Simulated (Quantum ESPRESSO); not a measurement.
Computed results, one entry a study.

```
BaS (Fm-3m): cell and dielectric tensors by ph.x
1.0
     0.00000    3.17155    3.17155
     3.17155    0.00000    3.17155
     3.17155    3.17155    0.00000
Ba S
1 1
Direct
  0.00000 0.00000 0.00000
  0.50000 0.50000 0.50000
# method: Quantum ESPRESSO plane-wave DFT, PBEsol, GBRV 1.5 PBEsol potentials; DFPT dielectric tensors, Born charges and zone-centre modes of the host (and 1 further level or step)
# program: Quantum ESPRESSO 7.5
# settings of one run: pp set GBRV 1.5 PBEsol, k points 6x6x6 Gamma-centred, cutoff 544.228 eV, 12 bands, potential files Ba: ba_pbesol_v1.uspp.F.UPF, S: s_pbesol_v1.4.uspp.F.UPF, valence Ba: 10.0, S: 6.0 e, potential kinds Ba: us, S: us, cell from relaxed with Quantum ESPRESSO at this level in an earlier run
# cost: 2 runs, 89 s in all on 4 MPI ranks of Arm Neoverse V2, shared host (the runs of this entry)
# electronic dielectric constant, mean: 5.05
# static dielectric constant, mean: 14.78
# lowest optical mode: 146 cm⁻¹
# highest optical mode without the long-range field: 146 cm⁻¹
```

[Logs are printed without paths, hosts, clocks, repeated set-up lines and the standing remarks that a program may print on its own settings, such as how far it seeks lower states.]

[Hosts, paths, dates, database ids (printed as entryN), source tags and the programs' standing remarks are cut or masked in the printed files.]
